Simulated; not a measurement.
# A Hubbard U under G0W0: K2RbCoF6 (Fm-3m)

How do the start's gap and the G0W0 gap of K2RbCoF6 (Fm-3m) follow the U on Co d?

Method: G0W0 on a series of starts, plane waves, PAW.

In doubt: one-shot GW on d or f shells is unsure, so the values of those runs are not to be relied on.

**1. Starting point**

It takes space group Fm-3m (No. 225, cubic). The conventional cell has a = 8.955 Å, b = 8.955 Å, c = 8.955 Å, α = 90.00°, β = 90.00°, γ = 90.00°. Nearest to K lie 12 F at 3.19 Å. Rb has 6 F at 2.61 Å nearest. Nearest to Co lie 6 F at 1.87 Å. Nearest to F lie 1 Co at 1.87 Å and 1 Rb at 2.61 Å and 4 K at 3.19 Å. Farther neighbours and most contacts between anions are not listed.

The cell and positions are those that the Materials Project relaxed with its own functionals (PBE, PBE+U or r2SCAN), kept fixed.

**2. Start PBE**

Now the one-shot GW correction: screening in the RPA, then the self-energy of the levels asked for. This step takes PAW set soft_1 files.

This step: G0W0 on PBE, plane waves, PAW; PAW set soft_1.

Input file input.yaml:

```yaml
crystal:
  lattice:
    - [0.0, 4.4773684629, 4.4773684629]
    - [4.4773684629, 0.0, 4.4773684629]
    - [4.4773684629, 4.4773684629, 0.0]
  atoms:
    - { symbol: K, position: [0.75, 0.75, 0.75] }
    - { symbol: K, position: [0.25, 0.25, 0.25] }
    - { symbol: Rb, position: [0.5, 0.5, 0.5] }
    - { symbol: Co, position: [0.0, 0.0, 0.0] }
    - { symbol: F, position: [0.791258, 0.208742, 0.208742] }
    - { symbol: F, position: [0.208742, 0.208742, 0.791258] }
    - { symbol: F, position: [0.208742, 0.791258, 0.791258] }
    - { symbol: F, position: [0.208742, 0.791258, 0.208742] }
    - { symbol: F, position: [0.791258, 0.208742, 0.791258] }
    - { symbol: F, position: [0.791258, 0.791258, 0.208742] }
kpoints:
  mp_grid: { grid: [2, 2, 2] }
hamiltonian:
  xc: pbe
  pseudopotentials: { kind: paw, paw: { folder: soft_1 } }
scf:
  occupations: { method: fixed }
gw:
  n_empty_bands: 748
  ecut_chi: 150.0
  qp_bands: [v3, c3]
  qp_kpoints: band_edges
  screening: { model: contour_deformation }
```

Run with:

```bash
$ dft run input.yaml --threads 2 --pin off --max-ram 92160MiB --backend cuda --events-out ev --progress --plain --runs-dir out --devices 1 --max-vram 13GiB
```

Numbers of over 12 decimals in the logs are rounded to 6 here.

The program printed:

```text
GPUs: using 1 of 1 available (devices: 1).
Engine: dft, x86_64-unknown-linux-gnu
Pseudopotentials: kind: paw
Pseudopotential: K, paw, valence charge 9, recommended cutoff 420 eV (normal), soft_1/K.paw
Pseudopotential: Rb, paw, valence charge 9, recommended cutoff 420 eV (normal), soft_1/Rb.paw
Pseudopotential: Co, paw, valence charge 17, recommended cutoff 420 eV (normal), soft_1/Co.paw
Pseudopotential: F, paw, valence charge 7, recommended cutoff 420 eV (normal), soft_1/F.paw
Functional definition: PBE
  parameter kappa = 0.804
  parameter beta = 0.066725
  exchange = pbe_x(kappa = kappa, mu = beta*pi^2/3)
  correlation = pbe_c(beta = beta)
device memory: the entry about to start is reckoned to put 2.6 GiB on a device that reports 48.2 GiB free (of which the cap on the GPU budget leaves the run 13.0 GiB)
GPU FFT provider: cuFFT
GPU libraries: cuBLAS 13.8.2, cuFFT 12.4.0, cuSOLVER 12.3.4
Crystal: 10 atoms, lattice volume = 179.514 Å³
Basis set: ecut = 420 eV, 3479 PW (Γ)
Bands: 53, of which v1, the nominal top of the filled ones, is band 43 counted from 1 (42 counted from 0)
Symmetry: 48 space group operations
Space group: Fm-3m (ITA 225), of the structure as read, at distance tolerance 5.6e-5 Å
k-points: 3 of 8
Non-local potential: K, projectors of the file, l = 0: 3, l = 1: 2, l = 2: 2
Non-local potential: Rb, projectors of the file, l = 0: 3, l = 1: 2, l = 2: 2
Non-local potential: Co, projectors of the file, l = 0: 3, l = 1: 2, l = 2: 3, l = 3: 1
Non-local potential: F, projectors of the file, l = 0: 2, l = 1: 2, l = 2: 1
PAW form: soft (Blöchl's): semilocal exchange-correlation on the pseudo side does not see the compensation charge
PAW one-centre angular grid: K, 110 points (default); XC on 64 Gauss nodes
PAW one-centre angular grid: Rb, 110 points (default); XC on 64 Gauss nodes
PAW one-centre angular grid: Co, 590 points (default); XC on 64 Gauss nodes
PAW one-centre angular grid: F, 110 points (default); XC on 64 Gauss nodes
Initial density: superposition of atomic densities (chi_scale 0.1, normalization cell, long waves kept (reshape's long-wave potential 0.03 eV rms))
Initial wavefunctions: pseudopotential atomic-orbital guess
GPU buffer pool allocated for 91125 grid points (all kernels)
GPU transforms: local potential and band sums: pruned to the plane-wave sphere, on 45×45×45
Functional: x = pbe(κ = 0.804, μ = 0.219515), c = pbe(β = 0.066725)
SCF iter   1: F=—  HF=-16349.572209 eV  |F-HF|=—  |Δ(HF+E_count)|=         —  Δρ=3.23e-1  dr2=1.49e2  ethr=3.10e-3  ⟨swp⟩=4.0  Hψ=520  notcnv=0  defer=22
preconditioner: auto → Resta (q_TF=auto, 2.413 Å⁻¹)  ε∞=4.2  [insulator: Δε(μ)=0.021 eV  Ē_g=13.176 eV  n_scr=50 (ndim 8)  ℏωp=23.5 eV  f_vac=0.031  ε∞_Penn≈4.2]
SCF iter   2: F=—  HF=-16376.894662 eV  |F-HF|=—  |Δ(HF+E_count)|=    2.73e1  Δρ=5.75e-1  dr2=5.81e2  ethr=3.10e-3  ⟨swp⟩=5.0  Hψ=537  notcnv=0  defer=14  recentre
SCF iter   3: F=—  HF=-16328.824485 eV  |F-HF|=—  |Δ(HF+E_count)|=    4.81e1  Δρ=7.75e-2  dr2=9.70e0  ethr=3.10e-3  ⟨swp⟩=3.0  Hψ=458  notcnv=0  defer=22
SCF iter   4: F=—  HF=-16327.185989 eV  |F-HF|=—  |Δ(HF+E_count)|=    1.64e0  Δρ=3.27e-2  dr2=1.63e0  ethr=3.10e-3  ⟨swp⟩=2.0  Hψ=274  notcnv=0  defer=24
SCF iter   5: F=—  HF=-16326.821908 eV  |F-HF|=—  |Δ(HF+E_count)|=   3.64e-1  Δρ=1.66e-2  dr2=3.61e-1  ethr=1.89e-3  ⟨swp⟩=2.0  Hψ=306  notcnv=0  defer=24
SCF iter   6: F=—  HF=-16326.818850 eV  |F-HF|=—  |Δ(HF+E_count)|=   3.06e-3  Δρ=4.80e-3  dr2=5.05e-2  ethr=4.20e-4  ⟨swp⟩=2.0  Hψ=198  notcnv=0  defer=24
SCF iter   7: F=—  HF=-16326.820441 eV  |F-HF|=—  |Δ(HF+E_count)|=   1.59e-3  Δρ=2.96e-3  dr2=1.81e-2  ethr=5.88e-5  ⟨swp⟩=2.7  Hψ=191  notcnv=0  defer=24
SCF iter   8: F=—  HF=-16326.818288 eV  |F-HF|=—  |Δ(HF+E_count)|=   2.15e-3  Δρ=1.02e-3  dr2=2.66e-3  ethr=2.10e-5  ⟨swp⟩=2.0  Hψ=158  notcnv=0  defer=24
[...]
SCF 1 converged in 13 iterations: F = -16326.817388 eV  dr2 = 4.33e-8
[...]
device memory: the entry about to start is reckoned to put 3.2 GiB on a device that reports 47.8 GiB free (of which the cap on the GPU budget leaves the run 13.0 GiB)
NSCF: frozen V_eff on 3 k-points
[...]
device memory: the entry about to start is reckoned to put 4.3 GiB on a device that reports 47.8 GiB free (of which the cap on the GPU budget leaves the run 13.0 GiB)
NSCF: frozen V_eff on 3 k-points
G₀W₀ screening: q 1/3
[... further progress lines ...]
device memory: the entry about to start is reckoned to put 1.1 GiB on a device that reports 47.7 GiB free (of which the cap on the GPU budget leaves the run 13.0 GiB)
NSCF: frozen V_eff on 1 k-points
device memory: the entry about to start is reckoned to put 1.1 GiB on a device that reports 47.7 GiB free (of which the cap on the GPU budget leaves the run 13.0 GiB)
NSCF: frozen V_eff on 1 k-points
SCF converged after 13 iterations
Free energy (F): -16326.817388 eV
Harris-Foulkes:  -16326.817388 eV  (|F-HF|=2.74e-8)
Internal energy: -16326.817388 eV  (E = F + TS)
E sigma→0 (E₀):  -16326.817388 eV
Fermi energy:    3.875347 eV
--- Per-component energies (eV) ---
  E_band       = -986.709158
  E_kinetic    = 2164.063882
  E_local      = -11191.032128  (includes V_loc(G=0)·N_el)
  E_nonlocal   = 1167.884410
  E_hartree    = 4562.619978
  E_xc         = -950.101768
  E_vxc        = -1172.184480  (∫ρ·V_xc dr)
  E_paw        = -6982.522163  (= ΣΔE_a)
  E_vpaw       = -1080.667634  (= ΣTr[D̂ρ^β])
  E_aug_tail   = 0.004105  (compensation charges beyond the density's cutoff)
  E_ewald      = -5097.733704
  E_smearing   = -0.000000  (= −TS)
  E_closure    = 0.000000  (closes the sum)
  Σ components = -16326.817388   (vs F -16326.817388, Δ=0.00e0)
--- Band table (eV) ---
  k-point 0: bands = [... 39 lower, 1.3343, 3.7889, 3.7889, 3.7889, 5.5000, 5.5000, 7.4958, 10.4743, ... 6 higher]
  k-point 1: bands = [... 39 lower, 1.2689, 3.8220, 3.8415, 3.8415, 5.6531, 5.6531, 9.2916, 9.5115, ... 6 higher]
  k-point 2: bands = [... 39 lower, 1.3262, 3.7612, 3.8753, 3.8753, 5.4413, 5.5086, 9.5673, 10.1020, ... 6 higher]
--- G₀W₀: contour deformation, 7 samples at zero and on the imaginary axis and 2 off it, 8 q-points, 748 empty bands' worth ---
  eigenvalues of the whole cell's RPA ε∞ on this k-mesh (on a slab, of 1 + 4πα/V) = 2.1788, 2.1788, 2.1788; static W/v taken at q = 0 is 0.458978
  bands read: the sum over 791 bands ends inside a degenerate multiplet in 2 slots, whose members it reads at an even weight; the widest, k=0: bands 791 to 793 (counted from 1) at 1/3 each
  gw.qp_kpoints: band_edges: 3 of 3 stored k-points solved, in 1 pass; an edge of the gap read off the rows below is read off those points alone
  `?` marks the rows in doubt; gw_qp.tsv's column doubts and the gw_qp event give each row's grounds
    ik  band        ε_KS         Σx   Σc(E_QP)       V_xc       Z   E_QP_lin       E_QP  E_QP is
     0    41      3.7889   -41.8966     8.1141   -32.7000  0.6959     2.6519     2.7064  root
     0    42      3.7889   -41.8966     8.1141   -32.7000  0.6959     2.6519     2.7064  root
     0    43      3.7889   -41.8966     8.1141   -32.7000  0.6959     2.6519     2.7064  root
     0    44      5.5000   -23.7460    -6.2495   -32.3793  0.7233     7.9871     7.8837  root ?
     0    45      5.5000   -23.7460    -6.2495   -32.3793  0.7233     7.9871     7.8837  root ?
     0    46      7.4958    -4.6329    -3.1493    -8.6768  0.8720     8.3975     8.3904  root
     1    41      3.8220   -42.0231     8.1153   -32.8235  0.6967     2.6859     2.7378  root
     1    42      3.8415   -42.1306     8.1253   -32.9174  0.6971     2.7028     2.7536  root
     1    43      3.8415   -42.1306     8.1253   -32.9174  0.6971     2.7028     2.7536  root
     1    44      5.6531   -24.1946    -6.1657   -32.7318  0.7210     8.1300     8.0246  root ?
     1    45      5.6531   -24.1946    -6.1657   -32.7318  0.7210     8.1300     8.0246  root ?
     1    46      9.2916    -6.0596    -3.0713   -10.1971  0.8574    10.3703    10.3578  root
     2    41      3.7612   -41.7606     8.1098   -32.5764  0.6951     2.6308     2.6868  root
     2    42      3.8753   -42.2564     8.1250   -33.0412  0.6979     2.7366     2.7852  root
     2    43      3.8753   -42.2564     8.1250   -33.0412  0.6979     2.7366     2.7852  root
     2    44      5.4413   -23.3399    -6.2383   -31.9380  0.7260     7.9002     7.8011  root
     2    45      5.5086   -23.8277    -6.2598   -32.4750  0.7228     8.0002     7.8961  root ?
     2    46      9.5673    -5.9655    -3.0440   -10.1705  0.8587    10.7426    10.7283  root
```

It took 10 s on 1 × NVIDIA H100 80GB HBM3 (shared by 6 runs) with 2 threads of AMD EPYC 7R13 (Zen 3), shared host; peak memory 1.6 GiB; 13 s of CPU time.

This step gave:

| Item | Value |
| --- | --- |
| bands summed | 791 |
| RPA ε∞ on this mesh (eigenvalues) | 2.179, 2.179, 2.179 |
| plane waves in the screening matrix | 725 |
| q-points in the mesh | 8 |
| G0W0 gap on the mesh | 5.016 eV |
| k of the valence top | 0, -0.5, -0.5 |
| k of the conduction bottom | 0, -0.5, -0.5 |
| starting gap on the mesh | 1.566 eV |
| Z at the valence top | 0.6979 |
| Z at the conduction bottom | 0.7260 |
| least direct G0W0 gap on the computed points | 5.016 eV |

The gap on the mesh goes from 1.57 eV to 5.02 eV, a correction of +3.45 eV. Between the two edge states, bare exchange in place of the xc potential would open the gap by 17.81 eV, and correlation takes back 14.36 eV.

**3. Start PBE+U(Co-d,2)**

A Hubbard term shifts the chosen shell in the start, and with it the screening and the orbitals.

This step: G0W0 on PBE+U, plane waves, PAW; PAW set soft_1.

Edit input.yaml of step 2 so:

```diff
@@ -20,2 +20,5 @@
   xc: pbe
+  hubbard:
+    projectors: ortho-atomic
+    sites: [{ species: Co, l: d, u_eff: 2.0 }]
   pseudopotentials: { kind: paw, paw: { folder: soft_1 } }
```

The program printed:

```text
GPUs: using 1 of 1 available (devices: 1).
[...]
GPU FFT provider: cuFFT
GPU libraries: cuBLAS 13.8.2, cuFFT 12.4.0, cuSOLVER 12.3.4
Crystal: 10 atoms, lattice volume = 179.514 Å³
Basis set: ecut = 420 eV, 3479 PW (Γ)
Bands: 53, of which v1, the nominal top of the filled ones, is band 43 counted from 1 (42 counted from 0)
Symmetry: 48 space group operations
[...]
k-points: 3 of 8
[...]
GPU buffer pool allocated for 91125 grid points (all kernels)
[...]
SCF iter   1: F=—  HF=-16348.562799 eV  |F-HF|=—  |Δ(HF+E_count)|=         —  Δρ=3.32e-1  dr2=1.59e2  ethr=3.10e-3  ⟨swp⟩=4.0  Hψ=523  notcnv=0  defer=22
[...]
SCF iter  13: F=-16325.960266 eV  HF=-16325.960266 eV  |F-HF|=3.29e-10  |Δ(HF+E_count)|=   3.07e-8  Δρ=3.29e-6  dr2=1.59e-8  ethr=1.16e-10  ⟨swp⟩=11.7  Hψ=741  notcnv=0
SCF 1 converged in 13 iterations: F = -16325.960266 eV  dr2 = 1.59e-8
[...]
Occupation matrices written to <dir>
[...]
0    41      2.8170   -41.0553     7.5932   -32.7031  0.7160     2.0453     2.0581  root
     0    42      2.8170   -41.0553     7.5932   -32.7031  0.7160     2.0453     2.0581  root
     0    43      2.8170   -41.0553     7.5932   -32.7031  0.7160     2.0453     2.0581  root
     0    44      5.6121   -23.6341    -6.3070   -32.1791  0.7276     7.9424     7.8501  root
     0    45      5.6121   -23.6341    -6.3070   -32.1791  0.7276     7.9424     7.8501  root
     0    46      7.5014    -4.6376    -3.1348    -8.6817  0.8738     8.4178     8.4108  root
     1    41      2.8533   -41.1346     7.5894   -32.7848  0.7166     2.0803     2.0929  root
     1    42      2.8810   -41.2324     7.6006   -32.8613  0.7169     2.0977     2.1106  root
[...]
2    43      2.9234   -41.3300     7.5998   -32.9530  0.7176     2.1333     2.1463  root
     2    44      5.5526   -23.2190    -6.2944   -31.7266  0.7305     7.8545     7.7658  root
     2    45      5.6199   -23.7113    -6.3168   -32.2703  0.7271     7.9551     7.8621  root
     2    46      9.5763    -5.9711    -3.0270   -10.1758  0.8609    10.7680    10.7539  root
[key lines of the parts left out:]
SCF converged after 13 iterations
Free energy (F): -16325.960266 eV
Fermi energy:    2.923371 eV
```

The job ended after 14 s (1 × NVIDIA H100 80GB HBM3 (shared by 6 runs) with 2 threads; peak memory 1.6 GiB).

This step gave:

| Property | Result |
| --- | --- |
| bands summed | 791 |
| RPA ε∞ on this mesh (eigenvalues) | 2.157, 2.157, 2.157 |
| plane waves in the screening matrix | 725 |
| q-points in the mesh | 8 |
| G0W0 gap on the mesh | 5.619 eV |
| k of the valence top | 0, -0.5, -0.5 |
| k of the conduction bottom | 0, -0.5, -0.5 |
| starting gap on the mesh | 2.629 eV |
| Z at the valence top | 0.7176 |
| Z at the conduction bottom | 0.7305 |
| least direct G0W0 gap on the computed points | 5.619 eV |

Against the run with 2×2×2 mesh, 748 empty bands, screening to 150 eV, PAW set soft_1 files on PBE, the gap moves by +0.60 eV, while the start moved by +1.06 eV.

**4. Start PBE+U(Co-d,3)**

Edit input.yaml of step 3 so:

```diff
@@ -22,3 +22,3 @@
     projectors: ortho-atomic
-    sites: [{ species: Co, l: d, u_eff: 2.0 }]
+    sites: [{ species: Co, l: d, u_eff: 3.0 }]
   pseudopotentials: { kind: paw, paw: { folder: soft_1 } }
```

The program printed:

```text
GPUs: using 1 of 1 available (devices: 1).
[...]
GPU FFT provider: cuFFT
GPU libraries: cuBLAS 13.8.2, cuFFT 12.4.0, cuSOLVER 12.3.4
Crystal: 10 atoms, lattice volume = 179.514 Å³
Basis set: ecut = 420 eV, 3479 PW (Γ)
Bands: 53, of which v1, the nominal top of the filled ones, is band 43 counted from 1 (42 counted from 0)
Symmetry: 48 space group operations
[...]
k-points: 3 of 8
[...]
1    42      2.4467   -40.4713     7.3384   -32.4486  0.7246     1.7532     1.7625  root
[...]
2    43      2.4953   -40.5590     7.3383   -32.5247  0.7252     1.7898     1.7993  root
     2    44      5.6110   -23.1557    -6.3274   -31.6095  0.7314     7.8212     7.7374  root
     2    45      5.6783   -23.6501    -6.3508   -32.1565  0.7279     7.9221     7.8338  root
     2    46      9.5810    -5.9739    -3.0197   -10.1785  0.8618    10.7800    10.7659  root
[key lines of the parts left out:]
SCF converged after 13 iterations
Free energy (F): -16325.539032 eV
Fermi energy:    2.495258 eV
```

Wall time 9.5 s (1 × NVIDIA H100 80GB HBM3 (shared by 6 runs) with 2 threads); peak memory 1.6 GiB.

This step gave:

| Property | Result |
| --- | --- |
| bands summed | 791 |
| RPA ε∞ on this mesh (eigenvalues) | 2.147, 2.147, 2.147 |
| plane waves in the screening matrix | 725 |
| G0W0 gap on the mesh | 5.938 eV |
| k of the valence top | 0, -0.5, -0.5 |
| k of the conduction bottom | 0, -0.5, -0.5 |
| starting gap on the mesh | 3.116 eV |
| least direct G0W0 gap on the computed points | 5.938 eV |

Against the run with 2×2×2 mesh, 748 empty bands, screening to 150 eV, PAW set soft_1 files on PBE+U(Co-d,2), the gap moves by +0.32 eV, while the start moved by +0.49 eV.

**5. Start PBE+U(Co-d,4)**

Edit input.yaml of step 4 so:

```diff
@@ -22,3 +22,3 @@
     projectors: ortho-atomic
-    sites: [{ species: Co, l: d, u_eff: 3.0 }]
+    sites: [{ species: Co, l: d, u_eff: 4.0 }]
   pseudopotentials: { kind: paw, paw: { folder: soft_1 } }
```

The program printed:

```text
GPUs: using 1 of 1 available (devices: 1).
[...]
GPU FFT provider: cuFFT
GPU libraries: cuBLAS 13.8.2, cuFFT 12.4.0, cuSOLVER 12.3.4
Crystal: 10 atoms, lattice volume = 179.514 Å³
Basis set: ecut = 420 eV, 3479 PW (Γ)
Bands: 53, of which v1, the nominal top of the filled ones, is band 43 counted from 1 (42 counted from 0)
Symmetry: 48 space group operations
[...]
k-points: 3 of 8
[...]
1    42      2.0571   -39.4733     7.0729   -31.7198  0.7319     1.3679     1.3766  root
[...]
2    43      2.1127   -39.5609     7.0758   -31.7882  0.7324     1.4069     1.4159  root
     2    44      5.6716   -23.0902    -6.3578   -31.4840  0.7320     7.7833     7.7076  root
     2    45      5.7389   -23.5868    -6.3818   -32.0342  0.7285     7.8842     7.8046  root
     2    46      9.5858    -5.9768    -3.0124   -10.1814  0.8627    10.7920    10.7779  root
[key lines of the parts left out:]
SCF converged after 13 iterations
Free energy (F): -16325.122798 eV
Fermi energy:    2.112728 eV
```

Run time: 10 s. Hardware: 1 × NVIDIA H100 80GB HBM3 (shared by 6 runs) with 2 threads; peak memory 1.6 GiB; 9.9 s of CPU time.

This step gave:

```yaml
bands_summed: 791
rpa_eps_infinity_on_this_mesh_eigenvalues: 2.138, 2.138, 2.138
plane_waves_in_the_screening_matrix: 725
g0w0_gap_on_the_mesh: 6.292 eV
k_of_the_valence_top: 0, -0.5, -0.5
k_of_the_conduction_bottom: 0, -0.5, -0.5
starting_gap_on_the_mesh: 3.559 eV
least_direct_g0w0_gap_on_the_computed_points: 6.292 eV
```

Against the run with 2×2×2 mesh, 748 empty bands, screening to 150 eV, PAW set soft_1 files on PBE+U(Co-d,3), the gap moves by +0.35 eV, while the start moved by +0.44 eV.

**6. The series**

All with 2×2×2 mesh, 748 empty bands, screening to 150 eV, PAW set soft_1 files. Times are wall times on 1 × NVIDIA H100 80GB HBM3 (shared by 6 runs) with 2 threads of AMD EPYC 7R13 (Zen 3), shared host, good to a factor of about two.

| U on Co d (eV) | starting gap (eV) | G0W0 gap (eV) | shift (eV) | mean RPA ε∞ | time |
| --- | --- | --- | --- | --- | --- |
| 0 | 1.57 | 5.02 | +3.45 | 2.18 | 10 s |
| 2 | 2.63 | 5.62 | +2.99 | 2.16 | 14 s |
| 3 | 3.12 | 5.94 | +2.82 | 2.15 | 9.5 s |
| 4 | 3.56 | 6.29 | +2.73 | 2.14 | 10 s |

**7. Outcome**

```
PBE           : start 1.57 eV, G0W0 5.02 eV
PBE+U(Co-d,2) : start 2.63 eV, G0W0 5.62 eV
PBE+U(Co-d,3) : start 3.12 eV, G0W0 5.94 eV
PBE+U(Co-d,4) : start 3.56 eV, G0W0 6.29 eV
known limits  : not at the basis limit; no spin polarisation; d states lean on the start; no spin-orbit coupling; coarse k mesh
```

**Reading.** From 0 to 4 eV the starting gap changes by +1.99 eV and the G0W0 gap by +1.28 eV, while the mean ε∞ goes from 2.18 to 2.14. The correction stays positive over the whole series, so no start here reproduces itself. Bands and cutoff are finite, so the gap is not at the basis limit. The miss can reach some tenths of an eV and take either sign; the mesh is an error of its own. The 2×2×2 mesh is coarse for this cell (its supercell is 13 Å along the shortest edge). The RPA ε∞ on it, from the PBE start, is 2.18; such meshes misread the long-range screening, most where the gap is narrow. The runs have no spin polarisation. For a closed low-spin shell that is the natural state; where a d or f shell is open it is a constraint, and the gap is then not the crystal's own. With d states at the gap, one-shot GW leans hard on its start. The many-body steps are scalar-relativistic: spin-orbit coupling is not in them.

[Paths, hosts, dates, memory and timing lines, banners, echoed tables and standing remarks are left out of the program output.]

[Logs are printed without paths, hosts, clocks, repeated set-up lines and the standing remarks that a program may print on its own settings, such as how far it seeks lower states.]

[Runs of the session that timed out or met a known fault of the program may be left out.]

[Cells called generated may have been cut or substituted from an entry of the Crystallography Open Database or the Materials Project.]

[Hosts, paths, dates, database ids (printed as entryN), source tags and the programs' standing remarks are cut or masked in the printed files.]
